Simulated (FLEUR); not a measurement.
# MnGa4: parallel and opposed starts, part 3 of 3

A self-consistent run ends on one state, which hangs on the start. Several orders of MnGa4 are started in FLEUR and their energies compared.

FLEUR MaX-R8.1; PBE; all-electron FLAPW, Dirac cores, scalar-relativistic bands.

So far, largest spin moment in the muffin-tin sphere (μB): step 2 (start 1: ferro +) 0.707; step 3 (start 2: antiferro q=(1/2,1/2,1/2) +-) 1.15; step 4 (start 3: antiferro q=(0,0,1/2) +-) 0.480.

## 5. Run 4 (no spin polarisation)

A spinless run gives the zero against which the gain from the moments is read.

The k list default-1 (kpts.xml, not shown) is a Γ-centred 8×8×8 mesh.

inp.xml

```
<?xml version="1.0" encoding="UTF-8" standalone="no"?>
<fleurInput fleurInputVersion="0.39">
   <comment>
      MnGa4
   </comment>
   <calculationSetup>
      <cutoffs Kmax="3.71" Gmax="11.1" GmaxXC="11.1" numbands="0"/>
      <scfLoop itmax="90" minDistance="0.00002" maxIterBroyd="15" imix="Anderson" alpha="0.05" precondParam="0.0" spinf="2.0" sdNocoIR="T"/>
      <coreElectrons ctail="T" frcor="F" kcrel="0" coretail_lmax="0"/>
      <xcFunctional name="pbe" relativisticCorrections="F"/>
      <magnetism jspins="1"/>
      <soc l_soc="F" theta="0.0" phi="0.0" spav="F"/>
      <expertModes spex="0" secvar="F"/>
      <geometryOptimization l_f="F" forcealpha="1.0" forcemix="BFGS" epsdisp="0.00001" epsforce="0.00001"/>
      <ldaU l_linMix="F" mixParam="0.05" spinf="1.0"/>
   </calculationSetup>
   <cell>
      <bzIntegration valenceElectrons="67.0" mode="hist" fermiSmearingEnergy="0.00183747">
         <kPointListSelection listName="default-1"/>
         <xi:include xmlns:xi="http://www.w3.org/2001/XInclude" href="kpts.xml"> </xi:include>
      </bzIntegration>
      <xi:include xmlns:xi="http://www.w3.org/2001/XInclude" href="sym.xml"> </xi:include>
      <bulkLattice scale="1.0">
         <bravaisMatrix>
            <row-1>   -5.2380645516314432     5.2380645516314432     5.2380645516314432</row-1>
            <row-2>    5.2380645516314432    -5.2380645516314432     5.2380645516314432</row-2>
            <row-3>    5.2380645516314432     5.2380645516314432    -5.2380645516314432</row-3>
         </bravaisMatrix>
      </bulkLattice>
   </cell>
   <atomSpecies>
      <species name="Manganese (Mn)" element="Mn" atomicNumber="25">
         <mtSphere radius="2.21" gridPoints="731" logIncrement="0.017"/>
         <atomicCutoffs lmax="8" lnonsphr="6"/>
         <electronConfig flipSpins="F">
            <coreConfig>(1s1/2) (2s1/2) (2p1/2) (2p3/2)</coreConfig>
            <valenceConfig>(3s1/2) (3p1/2) (3p3/2) (4s1/2) (3d3/2) (3d5/2)</valenceConfig>
            <stateOccupation state="(3d3/2)" spinUp="1.000000" spinDown="1.000000"/>
            <stateOccupation state="(3d5/2)" spinUp="1.500000" spinDown="1.500000"/>
         </electronConfig>
         <energyParameters s="4" p="4" d="3" f="4"/>
         <lo type="SCLO" l="0" n="3" eDeriv="0"/>
         <lo type="SCLO" l="1" n="3" eDeriv="0"/>
      </species>
      <species name="Gallium (Ga)" element="Ga" atomicNumber="31">
         <mtSphere radius="2.21" gridPoints="731" logIncrement="0.017"/>
         <atomicCutoffs lmax="8" lnonsphr="6"/>
         <electronConfig flipSpins="F">
            <coreConfig>(1s1/2) (2s1/2) (2p1/2) (2p3/2) (3s1/2) (3p1/2) (3p3/2)</coreConfig>
            <valenceConfig>(4s1/2) (3d3/2) (3d5/2) (4p1/2) (4p3/2)</valenceConfig>
            <stateOccupation state="(4p1/2)" spinUp="0.166667" spinDown="0.166667"/>
            <stateOccupation state="(4p3/2)" spinUp="0.333333" spinDown="0.333333"/>
         </electronConfig>
         <energyParameters s="4" p="4" d="3" f="4"/>
      </species>
   </atomSpecies>
   <atomGroups>
      <atomGroup species="Manganese (Mn)">
         <relPos label="                   1">.0000000000 .0000000000 .0000000000</relPos>
         <force calculate="T" relaxXYZ="TTT"/>
      </atomGroup>
      <atomGroup species="Gallium (Ga)">
         <relPos label="                   2">.0000000000 .0000000000 1.000/2.000</relPos>
         <relPos label="                   3">.0000000000 1.000/2.000 .0000000000</relPos>
         <relPos label="                   4">1.000/2.000 .0000000000 .0000000000</relPos>
         <relPos label="                   5">1.000/2.000 1.000/2.000 1.000/2.000</relPos>
         <force calculate="T" relaxXYZ="TTT"/>
      </atomGroup>
   </atomGroups>
   <output dos="F" band="F" slice="F">
      <bandDOS minEnergy="-.5*Htr" maxEnergy="0.5*Htr" sigma="0.015" storeEVData="T"/>
      <plotting iplot="0" polar="F">
         <plot TwoD="T" vec1="  1.0  0.0  0.0" vec2="  0.0  1.0  0.0" vec3="  0.0  0.0  1.0" zero="  0.0  0.0  0.0" file="plot"/>
      </plotting>
      <moessbauerParams electricFieldGradient="F" isomerShift="F" coreHyperfine="F" valenceHyperfine="F"/>
   </output>
</fleurInput>
```

crystal.txt

```
MnGa4
&input film=F cartesian=F /
-2.77186439000  2.77186439000  2.77186439000
2.77186439000  -2.77186439000  2.77186439000
2.77186439000  2.77186439000  -2.77186439000
1.8897261246
1.0 1.0 1.0

5
25 0.00000000000  0.00000000000  0.00000000000
31 0.00000000000  0.00000000000  0.50000000000
31 0.00000000000  0.50000000000  0.00000000000
31 0.50000000000  0.00000000000  0.00000000000
31 0.50000000000  0.50000000000  0.50000000000

&kpt div1=8 div2=8 div3=8 gamma=T /
```

Started as:

```console
> OMP_NUM_THREADS=1 inpgen -f crystal.txt > inpgen.log  # inp.xml is then edited as shown
> OMP_NUM_THREADS=1 mpirun -n 4 fleur_MPI > fleur.log
```

Output:

```text
[banner, memory and clock lines left out]
Welcome to FLEUR        (www.flapw.de)
      MaX-Release 8.1          (www.max-centre.eu)

 ========== k-point set info ==========
 Selected k-point list: default-1
 k-point list type: mesh
 0 x 0 x 0
 Number of k points: 32

 [... set-up left out ...]
 Iteration:     1   Distance:      29.10761206 me/bohr^3
 Iteration:     2   Distance:      12.54699816 me/bohr^3
 Iteration:     3   Distance:       9.06158803 me/bohr^3
 Iteration:     4   Distance:       6.82349914 me/bohr^3
 Iteration:     5   Distance:       3.19715398 me/bohr^3
[...]
<FermiEnergy value="0.2797507537" units="Htr"/>
         [... left out ...]
         <totalEnergy value="    -8935.1560456470" units="Htr">
            <sumOfEigenvalues value="    -5130.9835414386">
               <coreElectrons value="-5107.9518303693"/>
               <valenceElectrons value="-23.0317110693"/>
            </sumOfEigenvalues>
         [... left out ...]
            <freeEnergy value="-8935.1573328886"/>
            <extrapolationTo0K value="-8935.1566892678"/>
         </totalEnergy>
         <densityConvergence units="me/bohr^3">
            <chargeDensity spin="1" distance="0.0000149093"/>
         </densityConvergence>
      </iteration>
```

Elapsed: 18 s, on 4 MPI ranks of AMD EPYC 9R14 (Zen 4), shared host; peak memory 0.25 GiB; 73 s of CPU time.

Numbers from this step:

- free energy: -243138.0174 eV
- program's band gap on this mesh (in a metal only a level spacing): 0.01625 eV
- final state: non-magnetic (no spin polarisation)

It lies 35.0 meV a seeded atom over the first start.

## 6. Ranking

Free energies are divided by the number of seeded atoms, so that cells of unlike size compare. Wavevectors q in the names are fractions of the primitive cell's reciprocal vectors.

Orders:

```csv
start,final state,typed order kept,energy over the lowest (meV a seeded atom),largest sphere moment (μB),net moment (μB a primitive cell),mesh matched,CPU time (s)
ferro +,ferromagnetic,yes,41.22,0.7069,0.6758,yes,173.1
"antiferro q=(1/2,1/2,1/2) +-",antiferromagnetic,yes,0,1.148,0,yes,926.8
"antiferro q=(0,0,1/2) +-",antiferromagnetic,yes,72.31,0.4805,0,yes,4820
no spin polarisation,non-magnetic,-,76.18,0,0,yes,72.65
```

## 7. Summary of results

```yaml
lowest_state_found: antiferromagnetic (typed antiferro q=(1/2,1/2,1/2) +-)
largest_site_spin_moment: 1.15 μB
next_finished_state: ferromagnetic, 41.2 meV a seeded atom higher
energy_gained_by_spin_polarisation: 76.2 meV a seeded atom
```

**Reading.** The lowest state found is antiferromagnetic, reached from the start antiferro q=(1/2,1/2,1/2) +-, with moments up to 1.15 μB. The next finished state costs 41 meV a seeded atom. This is the lowest of 4 finished starts, no proof of the ground state. Computed site moments are spin alone, inside the muffin-tin sphere; measured ones also hold the orbital part and what lies outside the sphere, and fluctuations can lower them.

Comparison with the measured values:

```
        quantity  measured             PBE
moment (Mn) (μB)       0.8  1.15 (+43.5 %)
```

Measured values from arxiv:1802.03256 (2018).

How well it matches: The moment is off by +43.5 %. No cell relaxation is part of this session.

[Logs and program files are shortened in this print: banners, set-up blocks, solver, clock and traceback lines can be left out without a mark of their own.]

[Logs are printed without paths, hosts, clocks, repeated set-up lines and the standing remarks that a program may print on its own settings, such as how far it seeks lower states.]

[Hosts, paths, dates, database ids (printed as entryN), source tags and the programs' standing remarks are cut or masked in the printed files.]

[Where a cell is said to come from a database of computed structures, the database is the Materials Project.]
